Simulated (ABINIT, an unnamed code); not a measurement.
# Quasiparticle gap of Li3OBr (Pm-3m) in ABINIT, part 3 of 3

Wanted: ground state, empty states, screening and self-energy for Li3OBr (Pm-3m).

ABINIT 10.8.3.22 (patched build); LDA and many-body steps on it, plane waves. Known limits of the many-body steps: not at the basis limit; no spin-orbit coupling; coarse k mesh.

So far. Step 4 (Empty states on the mesh, 2×2×2 mesh, 45 bands): On this mesh the gap is 4.253 eV. Step 5 (Screening, 2×2×2 mesh, 41 bands, screening to 98 eV): Local fields lower ε∞ by 11 %. On a Γ-centred mesh this coarse the value itself is usually too large, while a short band sum pulls it down.

## Step 6: Self-energy, 2×2×2 mesh, 41 bands, screening to 98 eV

The self-energy is evaluated for the states that the input lists, and the levels follow from it, in one-shot runs by the linearised quasiparticle equation.

This step: G0W0 on LDA, plane waves, norm-conserving pseudopotentials.

The input, run.abi:

```
acell 3*1.0 Angstrom
rprim 
  3.948643000000 0.000000000000 0.000000000000
  0.000000000000 3.948643000000 0.000000000000
  0.000000000000 0.000000000000 3.948643000000
ntypat 3
znucl 3 35 8
natom 5
typat 1 1 1 2 3
xred 
  0.500000000000 0.000000000000 0.000000000000
  0.000000000000 0.000000000000 0.500000000000
  0.000000000000 0.500000000000 0.000000000000
  0.500000000000 0.500000000000 0.500000000000
  0.000000000000 0.000000000000 0.000000000000
pp_dirpath "pseudos"
pseudos "Li.upf, Br.upf, O.upf"
ecut 36
ngkpt 2 2 2
nshiftk 1
shiftk 0 0 0
kptopt 1
chksymbreak 0
istwfk *1
occopt 1
irdwfk 1
optdriver 4
nband 41
gwcalctyp 0
ecutsigx 36
symsigma 1
nkptgw 2
kptgw 
  0.5000000000 0.5000000000 0.0000000000
  0.0000000000 0.0000000000 0.0000000000
bdgw 
  10 13
  9 14
ecuteps 3.6
irdscr 1
ppmodel 1
indata_prefix "in"
outdata_prefix "out"
tmpdata_prefix "tmp"
```

Run with:

```bash
> abinit run.abi > log
```

Numbers of over 12 decimals in the logs are rounded to 6 here.

What it wrote:

```text
.Version 10.8.3.22 of ABINIT. v10.8.2 released Aug 2026.

 Symmetries : space group Pm -3 m (#221); Bravais cP (primitive cubic)
[... echo of the input left out ...]
== DATASET  1 ==================================================================
-   mpi_nproc: 1, omp_nthreads: -1 (-1 if OMP is not activated)

--- !DatasetInfo
iteration_state: {dtset: 1, }
dimensions: {natom: 5, nkpt: 4, mband: 41, nsppol: 1, nspinor: 1, nspden: 1, mpw: 4337, }
cutoff_energies: {ecut:  36.0, pawecutdg:  -1.0, }
electrons: {nelect:   2.20000000E+01, charge:   0.00000000E+00, occopt:   1.00000000E+00, tsmear:   1.00000000E-02, }

 SIGMA: Calculation of the GW corrections

 Based on a program developped by R.W. Godby, V. Olevano, G. Onida, and L. Reining.
 Incorporated in ABINIT by V. Olevano, G.-M. Rignanese, and M. Torrent.
.Using double precision arithmetic ; gwpc =  8

[... cell and pseudopotentials left out ...]
--------------------------------------------------------------------------------

 ==== K-mesh for the wavefunctions ====
 Number of points in the irreducible wedge :     4
[... list of points left out ...]
 Together with 48 symmetry operations and time-reversal symmetry
 yields     8 points in the full Brillouin Zone.

 ==== Q-mesh for screening function ====
 Number of points in the irreducible wedge :     4
[... list of points left out ...]
 Together with 48 symmetry operations and time-reversal symmetry
 yields     8 points in the full Brillouin Zone.

 vcoul_init : cutoff-mode = AUXILIARY_FUNCTION
 q-points for optical limit:   1
     1)      0.000010    0.000020    0.000030
 setmesh: FFT mesh size selected  =    45x   45x   45
          total number of points  =        91125

 Number of electrons calculated from density =   22.0000; Expected =   22.0000
 average of density, n =  0.052952
 r_s =    1.6520
 omega_plasma =   22.1971 [eV]

 === KS Band Gaps ===
  >>>> For spin  1
   Minimum direct gap =   4.2527 [eV], located at k-point      :   0.5000  0.5000  0.0000
   Fundamental gap    =   4.2527 [eV], Top of valence bands at :   0.5000  0.5000  0.0000
                                       Bottom of conduction at :   0.5000  0.5000  0.0000
 SIGMA fundamental parameters:
 PLASMON POLE MODEL  1
 number of plane-waves for SigmaX                 4337
 number of plane-waves for SigmaC and W            147
 number of plane-waves for wavefunctions          4337
 number of bands                                    41
 number of independent spin polarizations            1
 number of spinorial components                      1
 number of k-points in IBZ                           4
 number of q-points in IBZ                           4
 number of symmetry operations                      48
 number of k-points in BZ                            8
 number of q-points in BZ                            8
 number of frequencies for dSigma/dE                 9
 frequency step for dSigma/dE [eV]                0.25
 number of omega for Sigma on real axis              0
 max omega for Sigma on real axis  [eV]           0.00
 zcut for avoiding poles [eV]                     0.10

 EPSILON^-1 parameters (SCR file):
 dimension of the eps^-1 matrix on file            147
 dimension of the eps^-1 matrix used               147
 number of plane-waves for wavefunctions          4337
 number of bands                                    41
 number of q-points in IBZ                           4
 number of frequencies                               2
 number of real frequencies                          1
 number of imag frequencies                          1

 matrix elements of self-energy operator (all in [eV])

 Perturbative Calculation

--- !SelfEnergy_ee
iteration_state: {dtset: 1, }
kpoint     : [   0.500,    0.500,    0.000, ]
spin       : 1
KS_gap     :    4.253
QP_gap     :    6.047
Delta_QP_KS:    1.794
data: !SigmaeeData |
     Band     E0 <VxcDFT>   SigX SigC(E0)      Z dSigC/dE  Sig(E)    E-E0       E
       10   1.879 -17.936 -22.847   4.454   0.773  -0.294 -18.289  -0.352   1.527
       11   1.879 -17.936 -22.847   4.454   0.773  -0.294 -18.289  -0.352   1.527
       12   6.132  -8.594  -3.577  -3.299   0.840  -0.191  -7.152   1.442   7.574
       13   7.831 -10.111  -5.108  -3.207   0.834  -0.198  -8.613   1.498   9.329

--- !SelfEnergy_ee
iteration_state: {dtset: 1, }
kpoint     : [   0.000,    0.000,    0.000, ]
spin       : 1
KS_gap     :    4.876
QP_gap     :    6.674
Delta_QP_KS:    1.798
data: !SigmaeeData |
     Band     E0 <VxcDFT>   SigX SigC(E0)      Z dSigC/dE  Sig(E)    E-E0       E
        9   1.464 -16.850 -21.555   4.194   0.778  -0.285 -17.248  -0.397   1.067
       10   1.464 -16.850 -21.555   4.194   0.778  -0.285 -17.248  -0.397   1.067
       11   1.464 -16.850 -21.555   4.194   0.778  -0.285 -17.248  -0.397   1.067
       12   6.340 -10.237  -5.215  -3.339   0.832  -0.201  -8.836   1.401   7.741
       13   8.012  -8.680  -3.736  -3.306   0.837  -0.194  -7.309   1.371   9.383
       14   8.012  -8.680  -3.736  -3.306   0.837  -0.194  -7.309   1.371   9.383

== END DATASET(S) ==============================================================
================================================================================

 -outvars: echo values of variables after computation  --------
           etotal      0.0000000000E+00
            nband          41
             nkpt           4
          spgroup         221
 [... the other variables as echoed above ...]

 Calculation completed.
```

Numbers from this step:

```yaml
g0w0_gap_on_the_points_computed: 6.047 eV
starting_gap_on_the_mesh: 4.253 eV
k_of_the_valence_top: 0.5, 0.5, 0
k_of_the_conduction_bottom: 0.5, 0.5, 0
z_at_the_valence_top: 0.773
z_at_the_conduction_bottom: 0.84
least_direct_g0w0_gap_on_the_computed_points: 6.047 eV
```

The gap on the mesh goes from 4.25 eV to 6.05 eV, a correction of +1.79 eV.

Limits: finite bands, cutoff and mesh; no spin-orbit coupling; coarse k mesh. v1 is the top filled band, c1 the lowest empty one. The levels before and after the correction (eV, zero at the valence-band top of each column):

```tsv
	conduction bottom	valence top
Kohn-Sham	4.25	0.00
G0W0	6.05	0.00
```

```tsv
	level	energy (eV)
Kohn-Sham	(0.5 0.5 0) v2-v1	0.000
Kohn-Sham	(0.5 0.5 0) c1	4.253
Kohn-Sham	(0.5 0.5 0) c2	5.952
G0W0	(0.5 0.5 0) v2-v1	0.000
G0W0	(0.5 0.5 0) c1	6.047
G0W0	(0.5 0.5 0) c2	7.802
```

## Step 8: What came out

- LDA gap: 4.25 eV, direct
- G0W0 gap on the mesh: 6.05 eV
- GW settings: 2×2×2 mesh, 41 bands, screening to 98 eV, Godby-Needs plasmon pole
- known limits: not at the basis limit; no spin-orbit coupling; coarse k mesh

G0W0 moves the gap on the mesh from 4.25 eV to 6.05 eV (+1.79 eV), with Z of 0.77 and 0.84 at the edges. Local fields lower the RPA ε∞ on this mesh from 4.99 to 4.45; a Γ-centred mesh this coarse tends to raise both, most where the direct gap is narrow, while a short band sum lowers them. Only 2 of the mesh's irreducible points were corrected, so a valley elsewhere could overtake. Bands and cutoff are finite, so the gap is not at the basis limit. The miss can reach some tenths of an eV and take either sign; the mesh is an error of its own. In the G0W0 run levels were corrected at 2 k points alone, so a gap called «on the mesh» is the least over those, and an edge elsewhere would be missed. The 2×2×2 mesh is coarse for this cell, which bears on the long-range parts of exchange and screening. The many-body steps are scalar-relativistic: spin-orbit coupling is not in them.

[Paths, hosts, dates, memory and timing lines, banners, echoed tables and standing remarks are left out of the program output.]

[Logs are printed without paths, hosts, clocks, repeated set-up lines and the standing remarks that a program may print on its own settings, such as how far it seeks lower states.]

[Runs of the session that timed out or met a known fault of the program may be left out.]

[Hosts, paths, dates, database ids (printed as entryN), source tags and the programs' standing remarks are cut or masked in the printed files.]

[G0W0 gaps are taken among the corrected bands and points alone; a level outside them can change the order at an edge.]

[Where the unnamed code stands beside ABINIT at settings called matched, ABINIT's density can come from a denser mesh and the files from another edition; pairs whose starting gaps differed by over 0.03 eV were left out, so agreement reads better than it is.]
